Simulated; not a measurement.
# CdS (Fm-3m): phonons and vibrational spectra

Aim: the phonons of CdS (Fm-3m) at a cell relaxed beforehand at this level. After the zone centre comes a 4×4×4 q mesh on a 16×16×16 k mesh.

Calculated with an electronic-structure code; DFT LDA, scalar-relativistic, plane waves, PAW; PAW set soft_1.

## 1. Set-up

The structure is cubic, space group Fm-3m (No. 225). Conventional cell: a = 5.340 Å, b = 5.340 Å, c = 5.340 Å, α = 90.00°, β = 90.00°, γ = 90.00°. Nearest to Cd lie 6 S at 2.67 Å. Nearest to S lie 6 Cd at 2.67 Å. Farther neighbours and most contacts between anions are not listed.

## 2. Zone-centre response

The cell comes from relaxations at this level that are not shown. The zone centre comes first: it holds the modes that light can see, as far as symmetry allows. No field response is asked, since the mesh shows no gap.

Input file input.yaml:

```yaml
crystal:
  lattice:
    - [0.0, 2.6698506594, 2.6698506594]
    - [2.6698506594, 0.0, 2.6698506594]
    - [2.6698506594, 2.6698506594, 0.0]
  atoms:
    - { symbol: Cd, position: [0.0, 0.0, 0.0] }
    - { symbol: S, position: [0.5, 0.5, 0.5] }
kpoints:
  mp_grid: { grid: [16, 16, 16] }
hamiltonian:
  xc: lda
  pseudopotentials: { kind: paw, paw: { folder: soft_1 }, xc_functional: pbe }
scf:
  occupations: { method: methfessel_paxton, width: 0.2 }
output:
  eigenvalues: true
phonons:
  method: dfpt
```

On the command line:

```sh
dft run input.yaml --threads 4 --pin off --max-ram 10240MiB --backend cpu --events-out ev --progress --plain --runs-dir out
```

Numbers of over 12 decimals in the logs are rounded to 6 here.

Log:

```text
Engine: dft, aarch64-unknown-linux-gnu
Pseudopotentials: kind: paw
Pseudopotential: Cd, paw, valence charge 20, recommended cutoff 420 eV (normal), soft_1/Cd.paw
Pseudopotential: S, paw, valence charge 6, recommended cutoff 420 eV (normal), soft_1/S.paw
Functional definition: SPW92
  exchange = slater_x
  correlation = pw_c
Crystal: 2 atoms, lattice volume = 38.062 Å³
Basis set: ecut = 420 eV, 725 PW (Γ), exchange–correlation on 54×54×54 points (8 copies of the dense FFT grid, shifted against one another)
Bands: 17, of which v1, the nominal top of the filled ones, is band 13 counted from 1 (12 counted from 0)
Symmetry: 48 space group operations
k-points: 349 of 4096 (irreducible under 8 space group operations, time reversal used)
Non-local potential: Cd, projectors of the file, l = 0: 3, l = 1: 2, l = 2: 2, l = 3: 1
Non-local potential: S, projectors of the file, l = 0: 2, l = 1: 2, l = 2: 1
PAW form: soft (Blöchl's): semilocal exchange-correlation on the pseudo side does not see the compensation charge
PAW frozen core: Cd, regenerated for the run's functional, and the local potential with it (the file was generated under x = pbe(κ = 0.804, μ = 0.219515), c = pbe(β = 0.066725))
PAW frozen core: S, regenerated for the run's functional, and the local potential with it (the file was generated under x = pbe(κ = 0.804, μ = 0.219515), c = pbe(β = 0.066725))
PAW one-centre angular grid: Cd, 590 points (default); XC on 64 Gauss nodes
PAW one-centre angular grid: S, 110 points (default); XC on 64 Gauss nodes
Initial density: superposition of atomic densities (chi_scale 0.1, normalization cell, long waves kept (reshape's long-wave potential 0.00 eV rms))
Initial wavefunctions: pseudopotential atomic-orbital guess
Functional: x = slater, c = lda
SCF iter   1: F=—  HF=-8988.607521 eV  |F-HF|=—  |Δ(HF+E_count)|=         —  Δρ=2.45e-2  dr2=1.71e-1  ethr=3.10e-3  ⟨swp⟩=6.4  Hψ=30418  notcnv=0
preconditioner: auto → none  [insulator: Δε(μ)=0.223 eV  Ē_g=12.801 eV  σ=0.200 eV  W_gap=0.78  n_scr=14 (ndim 8)  ℏωp=25.5 eV  f_vac=0.000  D(μ)=0.16/eV (n_scr^D=0)  ε∞_Penn≈5.0]
SCF iter   2: F=—  HF=-8988.558284 eV  |F-HF|=—  |Δ(HF+E_count)|=   4.92e-2  S|Δr|=    0.00e0  Δρ=9.67e-3  dr2=1.54e-2  ethr=6.57e-4  ⟨swp⟩=2.7  Hψ=12076  notcnv=0
SCF iter   3: F=—  HF=-8988.557215 eV  |F-HF|=—  |Δ(HF+E_count)|=   1.07e-3  S|Δr|=    0.00e0  Δρ=3.85e-3  dr2=2.43e-3  ethr=5.93e-5  ⟨swp⟩=1.0  Hψ=5952  notcnv=0
SCF iter   4: F=—  HF=-8988.557148 eV  |F-HF|=—  |Δ(HF+E_count)|=   6.77e-5  S|Δr|=    0.00e0  Δρ=2.04e-4  dr2=1.45e-5  ethr=9.36e-6  ⟨swp⟩=1.5  Hψ=6180  notcnv=0
SCF iter   5: F=—  HF=-8988.557130 eV  |F-HF|=—  |Δ(HF+E_count)|=   1.75e-5  S|Δr|=    0.00e0  Δρ=1.24e-4  dr2=4.32e-6  ethr=5.57e-8  ⟨swp⟩=3.1  Hψ=12694  notcnv=0
SCF iter   6: F=—  HF=-8988.557135 eV  |F-HF|=—  |Δ(HF+E_count)|=   5.20e-6  S|Δr|=    0.00e0  Δρ=5.27e-5  dr2=7.49e-7  ethr=1.66e-8  ⟨swp⟩=2.1  Hψ=8745  notcnv=0
SCF iter   7: F=—  HF=-8988.557133 eV  |F-HF|=—  |Δ(HF+E_count)|=   2.61e-6  S|Δr|=    0.00e0  Δρ=1.28e-5  dr2=4.34e-8  ethr=2.88e-9  ⟨swp⟩=2.4  Hψ=9587  notcnv=0
SCF iter   8: F=—  HF=-8988.557133 eV  |F-HF|=—  |Δ(HF+E_count)|=   1.14e-8  S|Δr|=    0.00e0  Δρ=1.41e-6  dr2=5.03e-10  ethr=1.67e-10  ⟨swp⟩=2.0  Hψ=8768  notcnv=0
SCF iter   9: F=-8988.557133 eV  HF=-8988.557133 eV  |F-HF|=0.00e0  |Δ(HF+E_count)|=  1.40e-10  S|Δr|=    0.00e0  Δρ=9.76e-8  dr2=2.84e-12  ethr=1.00e-12  ⟨swp⟩=5.1  Hψ=31399  notcnv=0
SCF 1 converged in 9 iterations: F = -8988.557133 eV  dr2 = 2.84e-12
  greatest PAW one-centre occupation: 1.001 electrons in one spin orbital (limit 2), on the Cd atom at site 0 (counted from 0), in its partial waves of l = 0
DFPT response loops at Γ: preconditioner auto → Kerker (q_TF=auto, 2.560 Å⁻¹) (partly filled bands, converged f_vac=0.000); β = 1.00, the filter's whole step (`scf.mixing.beta` (0.50) is not read by the response loops under this deck's `scf.mixing.preconditioner`; to damp them name `kerker` or `kerker_dos`, under which they read `scf.mixing.beta`, and type it under 1.00, their step now; both keys bind the ground state too); Broyden in place of MSR1
SCF converged after 9 iterations
Stability not checked: this state was not tested for a lower state beside it, because cold or Methfessel-Paxton smearing, or corrected tetrahedra, fill the levels in a way that the test cannot read (fill_not_monotonic; see scf.lower_state_search)
Free energy (F): -8988.557133 eV
Harris-Foulkes:  -8988.557133 eV  (|F-HF|=0.00e0)
Internal energy: -8988.559394 eV  (E = F + TS)
E sigma→0 (E₀):  -8988.557698 eV
Entropy (-TS):   0.002261 eV (1.131 meV/atom)
Fermi energy:    10.783940 eV
--- Per-component energies (eV) ---
  E_band       = -418.461444
  E_kinetic    = 548.126797
  E_local      = -3455.558178  (includes V_loc(G=0)·N_el)
  E_nonlocal   = 163.733551
  E_hartree    = 1587.287738
  E_xc         = -244.541917
  E_vxc        = -279.932900  (∫ρ·V_xc dr)
  E_paw        = -4540.518601  (= ΣΔE_a)
  E_vpaw       = -569.406552  (= ΣTr[D̂ρ^β])
  E_aug_tail   = 0.000274  (compensation charges beyond the density's cutoff)
  E_ewald      = -3048.008825
  E_core_change = 0.919767  (= ΣΔE_core)
  E_smearing   = 0.002261  (= −TS)
  E_closure    = 0.000000  (closes the sum)
  Σ components = -8988.557133   (vs F -8988.557133, Δ=0.00e0)
--- Band table (eV; the first three rows and the last of 349) ---
  k-point 0: bands = [... 9 lower, 2.8670, 9.7502, 9.7502, 9.7502, 11.6997, 19.8095, 19.8095, 19.8095]
  k-point 1: bands = [... 9 lower, 2.8761, 9.3399, 9.7825, 9.7825, 12.1061, 19.3277, 19.7807, 19.7807]
  k-point 2: bands = [... 9 lower, 2.9034, 8.5554, 9.8754, 9.8754, 12.8650, 18.5326, 19.4980, 19.4980]
  k-point 348: bands = [... 9 lower, 3.8298, 7.0433, 7.0433, 7.4388, 14.1876, 17.3348, 18.2425, 18.2425]
--- Phonons (Γ-DFPT): 2 representative perturbations + reference, on 349 of 4096 k-points (Σ response iterations 6) ---
  k mesh reduced under 8 symmetry operations, with k and −k counted as one. Each operation leaves every solved perturbation unchanged. A smaller set is not used because it would not reduce the number of displacements times k-points to solve
  ASR residual: 9.761e-5 → 0.000e0 eV/Å²; symmetrization residual: 3.838e-7 eV/Å²
  ASR residual per site (eV/Å²): 3.27e-5 9.76e-5
  Γ frequencies (cm⁻¹): 0.00 0.00 0.00 151.82 151.82 151.82
  non-analytic LO–TO correction: not included (Born effective charges unavailable; polar crystals: no LO–TO splitting at Γ)
```

Elapsed: 13 s, on 4 threads of Arm Neoverse V2, shared host; peak memory 0.8 GiB; 50 s of CPU time.

Numbers from this step:

```yaml
volume_per_atom: 19.03 Å³
gap_on_the_k_mesh: 0 eV
sum_rule_residual_before_enforcement: 9.76e-5 eV/Å²
point_group: m-3m
highest_optical_mode_at_the_zone_centre_no_lo_to_term: 151.8 cm⁻¹
lowest_optical_zone_centre_mode: 151.8 cm⁻¹
```

Patterns of degenerate modes are one choice out of their space. Modes at Γ, with each element's share of the kinetic energy:

```
mode  frequency (cm⁻¹)  symmetry  Cd %  S %
   1               0.0  acoustic    78   22
   2               0.0  acoustic    78   22
   3               0.0  acoustic    78   22
   4             151.8       T1u    22   78
   5             151.8       T1u    22   78
   6             151.8       T1u    22   78
```

Displacements in mode 4 (151.8 cm⁻¹), the largest set to 1:
```
Cd1  0.00  0.00 -0.29
S2   0.00  0.00  1.00
```

Before it was imposed, the acoustic sum rule was missed by 9.8e-5 eV/Å². Small misses are needed for a sound result but don't prove that mesh and cutoff are converged. The lowest optical mode is real, 152 cm⁻¹.

(Continued in part 2 of 2.)

[Logs are printed without paths, hosts, clocks, repeated set-up lines and the standing remarks that a program may print on its own settings, such as how far it seeks lower states.]

[Hosts, paths, dates, database ids (printed as entryN), source tags and the programs' standing remarks are cut or masked in the printed files.]
